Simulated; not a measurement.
# Collinear magnetic orders of EuFe2P2

Does EuFe2P2 prefer parallel or opposed moments?

Program: an electronic-structure code. Level of theory: PBEsol with U = 7.8 eV on Eu f; plane-wave spin-polarised DFT, collinear, default PAW files, self-consistent single point. Results are calculated unless marked as measured.

### Step 1. Starting point

It takes space group I4/mmm (No. 139, tetragonal). The conventional cell has a = 3.776 Å, b = 3.776 Å, c = 10.802 Å, α = 90.00°, β = 90.00°, γ = 90.00°. Nearest to Eu lie 10 P at 3.13 to 3.77 Å and 8 Fe at 3.30 Å and 4 Eu at 3.78 Å. Nearest to Fe lie 4 P at 2.17 Å and 4 Fe at 2.67 Å and 4 Eu at 3.30 Å. P has 4 Fe at 2.17 Å and 5 Eu at 3.13 to 3.77 Å and 9 P at 3.26 to 3.78 Å nearest. Farther neighbours are not listed.

### Step 2. Start 1: ferro +++

A self-consistent run from these starting moments shows which magnetic state they lead to.

All moments start parallel, the simplest order.

input.yaml reads:

```yaml
crystal:
  lattice:
    - [-1.8879861626, 1.8879861626, 5.4011464988]
    - [1.8879861626, -1.8879861626, 5.4011464988]
    - [1.8879861626, 1.8879861626, -5.4011464988]
  atoms:
    - { symbol: Eu, position: [0.0, 0.0, 0.0], spin: 7.0 }
    - { symbol: Fe, position: [0.75, 0.25, 0.5], spin: 2.8 }
    - { symbol: Fe, position: [0.25, 0.75, 0.5], spin: 2.8 }
    - { symbol: P, position: [0.65069117, 0.65069117, 0.0] }
    - { symbol: P, position: [0.34930883, 0.34930883, 0.0] }
magnetization:
  spin_polarized: true
kpoints:
  mp_grid: { grid: [14, 14, 14] }
hamiltonian:
  xc: pbesol
  hubbard:
    sites: [{ species: Eu, l: f, u_eff: 7.8 }]
    projectors: ortho-atomic
scf:
  occupations: { method: fermi_dirac, width: 0.1 }
  lower_state_search: "off"
checkpoint:
  write: ground.run
  compress: false
  write_wavefunctions: false
  write_every: 100000
```

On the command line:

```
$ dft run input.yaml --threads 4 --pin off --max-ram 8192MiB --backend cpu --events-out ev --progress --plain --runs-dir out
```

Numbers of over 12 decimals in the logs are rounded to 6 here.

Output:

```text
basis.fft_grid_basis auto: the FFT boxes are laid along the combinations [[1, 0, 1], [0, 1, 1], [0, 0, 1]] of the cell's own vectors, 3.776, 3.776 and 6.025 Å long. The dense box has 27×27×45 points. Along the cell's own vectors, as sized, it would have 45×45×45, 2.78 times as many. Of the 16 symmetry operations that the crystal satisfies within crystal.symmetry.tolerance (time reversal apart; of a slab, those that k [...]
Engine: dft, aarch64-unknown-linux-gnu
Pseudopotentials: kind: paw
Pseudopotential: Eu, paw, valence charge 17, recommended cutoff 420 eV (normal), Eu.paw
Pseudopotential: Fe, paw, valence charge 16, recommended cutoff 420 eV (normal), Fe.paw
Pseudopotential: P, paw, valence charge 5, recommended cutoff 420 eV (normal), P.paw
Functional definition: PBEsol
  exchange = pbesol_x
  correlation = pbesol_c
Crystal: 5 atoms, lattice volume = 77.009 Å³
Basis set: ecut = 420 eV, 1487 PW (Γ), FFT grids on a1+a3, a2+a3, a3
Bands: 43, of which v1, the nominal top of the filled ones, is band 30 counted from 1 (29 counted from 0)
Symmetry: 16 space group operations
Space group: I4/mmm (ITA 139), of the structure as read, at distance tolerance 4.3e-5 Å
Magnetic group: BNS 139.531 (UNI 1191), of the structure as read, at distance tolerance 4.3e-5 Å
k-points: 244 of 2744
Non-local potential: Eu, projectors of the file, l = 0: 3, l = 1: 2, l = 2: 2, l = 3: 3
Non-local potential: Fe, projectors of the file, l = 0: 3, l = 1: 2, l = 2: 3, l = 3: 1
Non-local potential: P, projectors of the file, l = 0: 2, l = 1: 2, l = 2: 2
PAW form: soft (Blöchl's): semilocal exchange-correlation on the pseudo side does not see the compensation charge
PAW frozen core: Eu, regenerated for the run's functional, and the local potential with it (the file was generated under x = pbe(κ = 0.804, μ = 0.219515), c = pbe(β = 0.066725))
PAW frozen core: Fe, regenerated for the run's functional, and the local potential with it (the file was generated under x = pbe(κ = 0.804, μ = 0.219515), c = pbe(β = 0.066725))
PAW frozen core: P, regenerated for the run's functional, and the local potential with it (the file was generated under x = pbe(κ = 0.804, μ = 0.219515), c = pbe(β = 0.066725))
PAW one-centre angular grid: Eu, 590 points (default); XC on 64 Gauss nodes
PAW one-centre angular grid: Fe, 590 points (default); XC on 64 Gauss nodes
PAW one-centre angular grid: P, 110 points (default); XC on 64 Gauss nodes
Initial density: superposition of atomic densities (chi_scale 0.1, normalization cell)
Starting moments: Σ|m| = 12.6 μB on 3 of 5 sites
Initial wavefunctions: pseudopotential atomic-orbital guess
Functional: x = pbesol(κ = 0.804, μ = 0.123457), c = pbesol(β = 0.046)
SCF iter   1: F=—  HF=-19044.111495 eV  |F-HF|=—  |Δ(HF+E_count)|=         —  Δρ=2.39e-1 (↑2.39e-1 ↓1.99e-1)  dr2=7.29e0  dr2_m=3.30e1  M=9.957 μB ∫|m|=10.335 μB  β_m=0.30  ethr=3.10e-3  ⟨swp⟩=6.6  Hψ=85653  notcnv=0  defer=21
preconditioner: auto → Kerker (q_TF=auto, 2.610 Å⁻¹)  [metal: Δε(μ)=0.007 eV  Ē_g=10.811 eV  σ=0.100 eV  W_gap=0.02  n_scr=24 (ndim 8)  ℏωp=27.1 eV  f_vac=0.000  D(μ)=4.56/eV (n_scr^D=32)]
spin=Collinear: Kerker preconditioning applied to the charge; magnetization (m = ρ↑ − ρ↓) channel mixes plain (no charge-response kernel on spin).
SCF iter   2: F=—  HF=-19045.027569 eV  |F-HF|=—  |Δ(HF+E_count)|=   9.16e-1  Δρ=1.72e-1 (↑1.72e-1 ↓1.35e-1)  dr2=2.46e0  dr2_m=1.64e1  M=9.732 μB ∫|m|=10.121 μB  β_m=0.30  ethr=3.10e-3  ⟨swp⟩=2.8  Hψ=37831  notcnv=0  defer=1923
SCF iter   3: F=—  HF=-19045.506995 eV  |F-HF|=—  |Δ(HF+E_count)|=   4.79e-1  Δρ=1.11e-1 (↑1.11e-1 ↓1.09e-1)  dr2=1.86e0  dr2_m=8.42e0  M=9.184 μB ∫|m|=9.616 μB  β_m=0.30  ethr=3.10e-3  ⟨swp⟩=3.5  Hψ=34890  notcnv=0  defer=1914
SCF iter   4: F=—  HF=-19045.707126 eV  |F-HF|=—  |Δ(HF+E_count)|=   2.00e-1  Δρ=8.18e-2 (↑7.93e-2 ↓8.18e-2)  dr2=2.67e-1  dr2_m=4.55e0  M=8.872 μB ∫|m|=9.312 μB  β_m=0.30  ethr=3.10e-3  ⟨swp⟩=2.3  Hψ=28904  notcnv=0  defer=1794
SCF iter   5: F=—  HF=-19045.973392 eV  |F-HF|=—  |Δ(HF+E_count)|=   2.66e-1  Δρ=6.71e-2 (↑6.71e-2 ↓6.66e-2)  dr2=5.75e-2  dr2_m=3.14e0  M=8.584 μB ∫|m|=9.029 μB  β_m=0.30  ethr=4.53e-4  ⟨swp⟩=3.2  Hψ=34208  notcnv=0  defer=1785
SCF iter   6: F=—  HF=-19046.159642 eV  |F-HF|=—  |Δ(HF+E_count)|=   1.86e-1  Δρ=5.44e-2 (↑5.18e-2 ↓5.44e-2)  dr2=2.32e-2  dr2_m=1.98e0  M=8.264 μB ∫|m|=8.703 μB  β_m=0.30  ethr=9.75e-5  ⟨swp⟩=2.5  Hψ=37631  notcnv=0  defer=1770
SCF iter   7: F=—  HF=-19046.301124 eV  |F-HF|=—  |Δ(HF+E_count)|=   1.41e-1  Δρ=4.44e-2 (↑4.36e-2 ↓4.44e-2)  dr2=4.23e-3  dr2_m=1.36e0  M=8.045 μB ∫|m|=8.463 μB  β_m=0.30  ethr=3.94e-5  ⟨swp⟩=2.3  Hψ=35495  notcnv=0  defer=1772
SCF iter   8: F=—  HF=-19046.407651 eV  |F-HF|=—  |Δ(HF+E_count)|=   1.07e-1  Δρ=3.80e-2 (↑3.72e-2 ↓3.80e-2)  dr2=8.90e-3  dr2_m=9.97e-1  M=7.843 μB ∫|m|=8.237 μB  β_m=0.30  ethr=7.16e-6  ⟨swp⟩=2.2  Hψ=32735  notcnv=0  defer=1771
SCF iter   9: F=—  HF=-19046.483959 eV  |F-HF|=—  |Δ(HF+E_count)|=   7.63e-2  Δρ=3.14e-2 (↑3.14e-2 ↓3.02e-2)  dr2=3.96e-3  dr2_m=6.69e-1  M=7.727 μB ∫|m|=8.086 μB  β_m=0.30  ethr=7.16e-6  ⟨swp⟩=2.1  Hψ=36558  notcnv=0  defer=1754
SCF iter  10: F=—  HF=-19046.537473 eV  |F-HF|=—  |Δ(HF+E_count)|=   5.35e-2  Δρ=2.63e-2 (↑2.63e-2 ↓2.58e-2)  dr2=6.17e-4  dr2_m=4.80e-1  M=7.610 μB ∫|m|=7.941 μB  β_m=0.30  ethr=6.72e-6  ⟨swp⟩=2.3  Hψ=33127  notcnv=0  defer=1753
[...]
spin-set hold released at iteration 11 (site moments contracting): the magnetisation degrees of freedom join the quasi-Newton model from the next iteration; the mixer history was flushed
SCF iter  12: F=—  HF=-19046.604975 eV  |F-HF|=—  |Δ(HF+E_count)|=   2.85e-2  Δρ=1.89e-2 (↑1.88e-2 ↓1.89e-2)  dr2=7.98e-4  dr2_m=2.50e-1  M=7.432 μB ∫|m|=7.709 μB  β_m=0.41  ethr=1.05e-6  ⟨swp⟩=2.4  Hψ=36497  notcnv=0  defer=1747
SCF iter  13: F=—  HF=-19046.669044 eV  |F-HF|=—  |Δ(HF+E_count)|=   6.41e-2  Δρ=8.96e-3 (↑7.04e-3 ↓8.96e-3)  dr2=4.54e-3  dr2_m=4.51e-2  M=7.171 μB ∫|m|=7.356 μB  β_m=0.78  ethr=1.05e-6  ⟨swp⟩=3.5  Hψ=47544  notcnv=0  defer=1742
SCF iter  14: F=—  HF=-19046.697386 eV  |F-HF|=—  |Δ(HF+E_count)|=   2.83e-2  Δρ=7.48e-3 (↑7.48e-3 ↓5.76e-3)  dr2=1.28e-1  dr2_m=7.62e-4  M=7.010 μB ∫|m|=7.243 μB  β_m=0.55  ethr=1.05e-6  ⟨swp⟩=2.9  Hψ=48890  notcnv=0  defer=1825
SCF iter  15: F=—  HF=-19046.684400 eV  |F-HF|=—  |Δ(HF+E_count)|=   1.30e-2  Δρ=1.29e-3 (↑8.41e-4 ↓1.29e-3)  dr2=1.21e-3  dr2_m=5.11e-4  M=6.992 μB ∫|m|=7.234 μB  β_m=0.62  ethr=1.05e-6  ⟨swp⟩=3.4  Hψ=49385  notcnv=0  defer=1825
SCF iter  16: F=—  HF=-19046.684541 eV  |F-HF|=—  |Δ(HF+E_count)|=   1.41e-4  Δρ=4.22e-4 (↑4.22e-4 ↓2.50e-4)  dr2=5.10e-5  dr2_m=7.09e-5  M=6.983 μB ∫|m|=7.251 μB  β_m=0.61  ethr=1.05e-6  ⟨swp⟩=2.2  Hψ=31680  notcnv=0  defer=1817
SCF iter  17: F=—  HF=-19046.684547 eV  |F-HF|=—  |Δ(HF+E_count)|=   6.21e-6  Δρ=1.34e-4 (↑1.34e-4 ↓1.34e-4)  dr2=7.49e-6  dr2_m=1.02e-5  M=6.981 μB ∫|m|=7.257 μB  β_m=0.72  ethr=8.64e-8  ⟨swp⟩=2.0  Hψ=30254  notcnv=0  defer=1809
SCF iter  18: F=—  HF=-19046.684553 eV  |F-HF|=—  |Δ(HF+E_count)|=   5.34e-6  Δρ=6.82e-5 (↑6.82e-5 ↓4.45e-5)  dr2=4.72e-6  dr2_m=8.53e-7  M=6.980 μB ∫|m|=7.259 μB  β_m=0.78  ethr=1.27e-8  ⟨swp⟩=2.2  Hψ=31379  notcnv=0  defer=1809
SCF iter  19: F=—  HF=-19046.684553 eV  |F-HF|=—  |Δ(HF+E_count)|=   8.14e-8  Δρ=1.10e-5 (↑4.97e-6 ↓1.10e-5)  dr2=1.13e-7  dr2_m=3.29e-8  M=6.980 μB ∫|m|=7.260 μB  β_m=0.77  ethr=7.99e-9  ⟨swp⟩=2.3  Hψ=27852  notcnv=0  defer=1809
SCF iter  20: F=—  HF=-19046.684553 eV  |F-HF|=—  |Δ(HF+E_count)|=   2.79e-8  Δρ=7.13e-6 (↑5.18e-6 ↓7.13e-6)  dr2=1.22e-7  dr2_m=2.71e-9  M=6.980 μB ∫|m|=7.260 μB  β_m=0.89  ethr=1.69e-10  ⟨swp⟩=12.7  Hψ=89128  notcnv=0
SCF iter  21: F=-19046.684553 eV  HF=-19046.684553 eV  |F-HF|=6.48e-9  |Δ(HF+E_count)|=   4.11e-9  Δρ=1.83e-6 (↑1.83e-6 ↓1.71e-6)  dr2=8.20e-9  dr2_m=1.23e-10  M=6.980 μB ∫|m|=7.260 μB  ethr=1.69e-10  ⟨swp⟩=1.5  Hψ=46894  notcnv=0
SCF 1 converged in 21 iterations: F = -19046.684553 eV  dr2 = 8.20e-9
  greatest PAW one-centre occupation: 1.001 electrons in one spin orbital (limit 2), on the Fe atom at site 2 (counted from 0), in its partial waves of l = 1
SCF converged after 21 iterations
Magnetization: 6.9796 μB (32.9898 up, 26.0102 down)
Absolute magnetization: 7.2598 μB (∫|ρ↑−ρ↓|, with the PAW one-centre terms)
Spin contamination: 0.1571 ħ² per cell (⟨S²⟩ above its minimum at these occupations)
Per-site moments (μB) at R_I (Å): [(6.904429, 1.289928), (-0.042906, 0.895734), (-0.042906, 0.895734), (-0.017918, 0.895734), (-0.017918, 0.895734)]
Free energy (F): -19046.684553 eV
Harris-Foulkes:  -19046.684553 eV  (|F-HF|=6.48e-9)
Internal energy: -19046.601568 eV  (E = F + TS)
E sigma→0 (E₀):  -19046.643060 eV
Entropy (-TS):   -0.082985 eV (-16.597 meV/atom)
Fermi energy:    14.520881 eV
--- Per-component energies (eV) ---
  E_band       = -432.512495
  E_kinetic    = 1218.438262
  E_local      = -7820.729914  (includes V_loc(G=0)·N_el)
  E_nonlocal   = 980.117400
  E_hartree    = 3343.937211
  E_xc         = -540.244086
  E_vxc        = -637.361468  (∫ρ·V_xc dr)
  E_hubbard    = 0.309513  (on-site DFT+U / exact-exchange correction)
  E_vhub       = -26.465516  (the Hubbard potential's part of the band-sum identity)
  E_paw        = -10065.912309  (= ΣΔE_a)
  E_vpaw       = -834.378325  (= ΣTr[D̂ρ^β])
  E_aug_tail   = 0.001791  (compensation charges beyond the density's cutoff)
  E_ewald      = -6163.556862
  E_core_change = 1.037427  (= ΣΔE_core)
  E_smearing   = -0.082985  (= −TS)
  E_closure    = 0.000000  (closes the sum)
  Σ components = -19046.684553   (vs F -19046.684553, Δ=0.00e0)
Occupation matrices written to <dir>
```

Elapsed: 70 s, on 4 threads of Arm Neoverse V1, shared host; peak memory 1.4 GiB; 4.2 min of CPU time.

Reading the cycles: dr2 is the Hartree energy of the density residual (eV), the measure of convergence; HF is the Harris–Foulkes estimate of the energy, which meets the free energy F at convergence.

Site moment by atom:

| atom | site moment (μB) |
| --- | --- |
| Eu1 | 6.90 |
| Fe2 | -0.04 |
| Fe3 | -0.04 |
| P4 | -0.02 |
| P5 | -0.02 |

The run ends ferromagnetic, with moments up to 6.90 μB; some typed moments fell under 0.15 μB.

### Step 3. Order 2, typed as ferri ++−

Opposed moments come next; the k mesh has the same density, so that energies compare.

input.yaml, as its differences from that of step 2:

```diff
@@ -8,3 +8,3 @@
     - { symbol: Fe, position: [0.75, 0.25, 0.5], spin: 2.8 }
-    - { symbol: Fe, position: [0.25, 0.75, 0.5], spin: 2.8 }
+    - { symbol: Fe, position: [0.25, 0.75, 0.5], spin: -2.8 }
     - { symbol: P, position: [0.65069117, 0.65069117, 0.0] }
```

Output:

```text
[...]
Crystal: 5 atoms, lattice volume = 77.009 Å³
Basis set: ecut = 420 eV, 1487 PW (Γ), FFT grids on a1+a3, a2+a3, a3
Bands: 43, of which v1, the nominal top of the filled ones, is band 30 counted from 1 (29 counted from 0)
Symmetry: 8 space group operations
[...]
k-points: 244 of 2744 (time reversal used)
[...]
Starting moments: Σ|m| = 12.6 μB on 3 of 5 sites
[...]
SCF iter   1: F=—  HF=-19044.601473 eV  |F-HF|=—  |Δ(HF+E_count)|=         —  Δρ=2.43e-1 (↑2.43e-1 ↓1.93e-1)  dr2=6.32e0  dr2_m=3.30e1  M=7.211 μB ∫|m|=10.326 μB  β_m=0.30  ethr=3.10e-3  ⟨swp⟩=6.5  Hψ=88101  notcnv=0  defer=37
[...]
SCF iter  26: F=-19046.684553 eV  HF=-19046.684553 eV  |F-HF|=1.31e-9  |Δ(HF+E_count)|=   6.54e-8  Δρ=5.68e-7 (↑5.51e-7 ↓5.68e-7)  dr2=1.74e-9  dr2_m=5.02e-11  M=6.980 μB ∫|m|=7.260 μB  ethr=7.20e-11  ⟨swp⟩=1.6  Hψ=58443  notcnv=0
SCF 1 converged in 26 iterations: F = -19046.684553 eV  dr2 = 1.74e-9
[...]
SCF converged after 26 iterations
an eigenvalue changed by more than its tolerance at an iteration that met the thresholds in force, so the SCF went on 2 times, its first undamped step at iteration 23: the last check found none over its tolerance
Magnetization: 6.9796 μB (32.9898 up, 26.0102 down)
Absolute magnetization: 7.2598 μB (∫|ρ↑−ρ↓|, with the PAW one-centre terms)
[...]
Per-site moments (μB) at R_I (Å): [(6.904428, 1.289928), (-0.042928, 0.895734), (-0.042901, 0.895734), (-0.017918, 0.895734), (-0.017918, 0.895734)]
Free energy (F): -19046.684553 eV
[...]
Internal energy: -19046.601567 eV  (E = F + TS)
E sigma→0 (E₀):  -19046.643060 eV
Entropy (-TS):   -0.082985 eV (-16.597 meV/atom)
Fermi energy:    14.520894 eV
[...]
Occupation matrices written to <dir>
```

Wall time 2.4 min (4 threads); peak memory 1.5 GiB; 8.6 min of CPU time.

Site moment by atom:

| atom | site moment (μB) |
| --- | --- |
| Eu1 | 6.90 |
| Fe2 | -0.04 |
| Fe3 | -0.04 |
| P4 | -0.02 |
| P5 | -0.02 |

The run ends ferromagnetic, with moments up to 6.90 μB; some typed moments fell under 0.15 μB.

### Step 4. Run 3 (antiferro q=(1/2,1/2,1/2) +−+−−+)

Wavevectors q are in fractions of the reciprocal vectors of the first cell as typed.

This order needs a doubled cell of 10 atoms.

input.yaml, the sections that differ from step 3:

```yaml
crystal:
  lattice:
    - [-3.7759723252, 3.7759723252, 10.8022929976]
    - [0.0, 0.0, 10.8022929976]
    - [0.0, 3.7759723252, 0.0]
  atoms:
    - { symbol: Eu, position: [0.0, 0.0, 0.0], spin: 7.0 }
    - { symbol: Eu, position: [0.5, 0.0, 0.0], spin: -7.0 }
    - { symbol: Fe, position: [0.0, 0.25, 0.5], spin: 2.8 }
    - { symbol: Fe, position: [0.5, 0.25, 0.5], spin: -2.8 }
    - { symbol: Fe, position: [0.5, 0.75, 0.5], spin: -2.8 }
    - { symbol: Fe, position: [0.0, 0.75, 0.5], spin: 2.8 }
    - { symbol: P, position: [0.0, 0.65069117, 0.0] }
    - { symbol: P, position: [0.5, 0.65069117, 0.0] }
    - { symbol: P, position: [0.0, 0.34930883, 0.0] }
    - { symbol: P, position: [0.5, 0.34930883, 0.0] }
kpoints:
  mp_grid: { grid: [7, 14, 14] }
# magnetization, hamiltonian, scf, checkpoint: as in step 3
```

Output:

```text
basis.fft_grid_basis auto: the FFT boxes are laid along the combinations [[1, -1, -1], [0, 1, 0], [0, 0, 1]] of the cell's own vectors, 3.776, 10.802 and 3.776 Å long. The dense box has 27×75×27 points. Along the cell's own vectors, as sized, it would have 81×75×27, 3.00 times as many. basis.fft_grid_basis: typed keeps the cell's own vectors: state it where this run's energies or levels are differenced outside the engine with another run's, or held beside a run that keeps those vectors.
Engine: dft, aarch64-unknown-linux-gnu
Pseudopotentials: kind: paw
[...]
SCF iter  21: F=—  HF=-38093.361439 eV  |F-HF|=—  |Δ(HF+E_count)|=   2.69e-8  Δρ=3.35e-5 (↑2.66e-5 ↓3.35e-5)  dr2=5.64e-6  dr2_m=3.06e-8  M=0.000 μB ∫|m|=14.317 μB  β_m=0.62  ethr=3.67e-9  ⟨swp⟩=2.0  Hψ=52128  notcnv=0  defer=6641
SCF iter  22: F=—  HF=-38093.361438 eV  |F-HF|=—  |Δ(HF+E_count)|=   2.07e-7  Δρ=2.09e-5 (↑2.09e-5 ↓1.78e-5)  dr2=2.35e-6  dr2_m=2.28e-8  M=0.000 μB ∫|m|=14.317 μB  β_m=0.50  ethr=3.67e-9  ⟨swp⟩=2.0  Hψ=47659  notcnv=0  defer=6641
SCF iter  23: F=—  HF=-38093.361438 eV  |F-HF|=—  |Δ(HF+E_count)|=   7.52e-8  Δρ=1.05e-5 (↑1.05e-5 ↓7.29e-6)  dr2=5.03e-7  dr2_m=7.40e-9  M=0.000 μB ∫|m|=14.317 μB  β_m=0.49  ethr=1.99e-9  ⟨swp⟩=1.5  Hψ=38726  notcnv=0  defer=6641
```

Run time: 6.5 min. Hardware: 4 threads; peak memory 5 GiB.

Residual by cycle:

cycle, log10 residual and a bar from the least value:
```
        1        1.1 ##############################
        3        0.5 ###########################
        5       -1.2 #####################
        7       -1.8 ##################
        9       -2.0 #################
       11       -2.7 ###############
       13        0.8 #############################
       15       -2.8 ##############
       17       -4.3 ########
       19       -5.3 ####
       21       -5.2 ####
       23       -6.3
```

The run was cut off at its time limit.

After 23 cycles the residual stands at 5.0e-7.

(Part 1 of 2 ends here.)

[Logs and program files are shortened in this print: banners, set-up blocks, solver, clock and traceback lines can be left out without a mark of their own.]

[Logs are printed without paths, hosts, clocks, repeated set-up lines and the standing remarks that a program may print on its own settings, such as how far it seeks lower states.]

[Hosts, paths, dates, database ids (printed as entryN), source tags and the programs' standing remarks are cut or masked in the printed files.]

[Where a cell is said to come from a database of computed structures, the database is the Materials Project.]
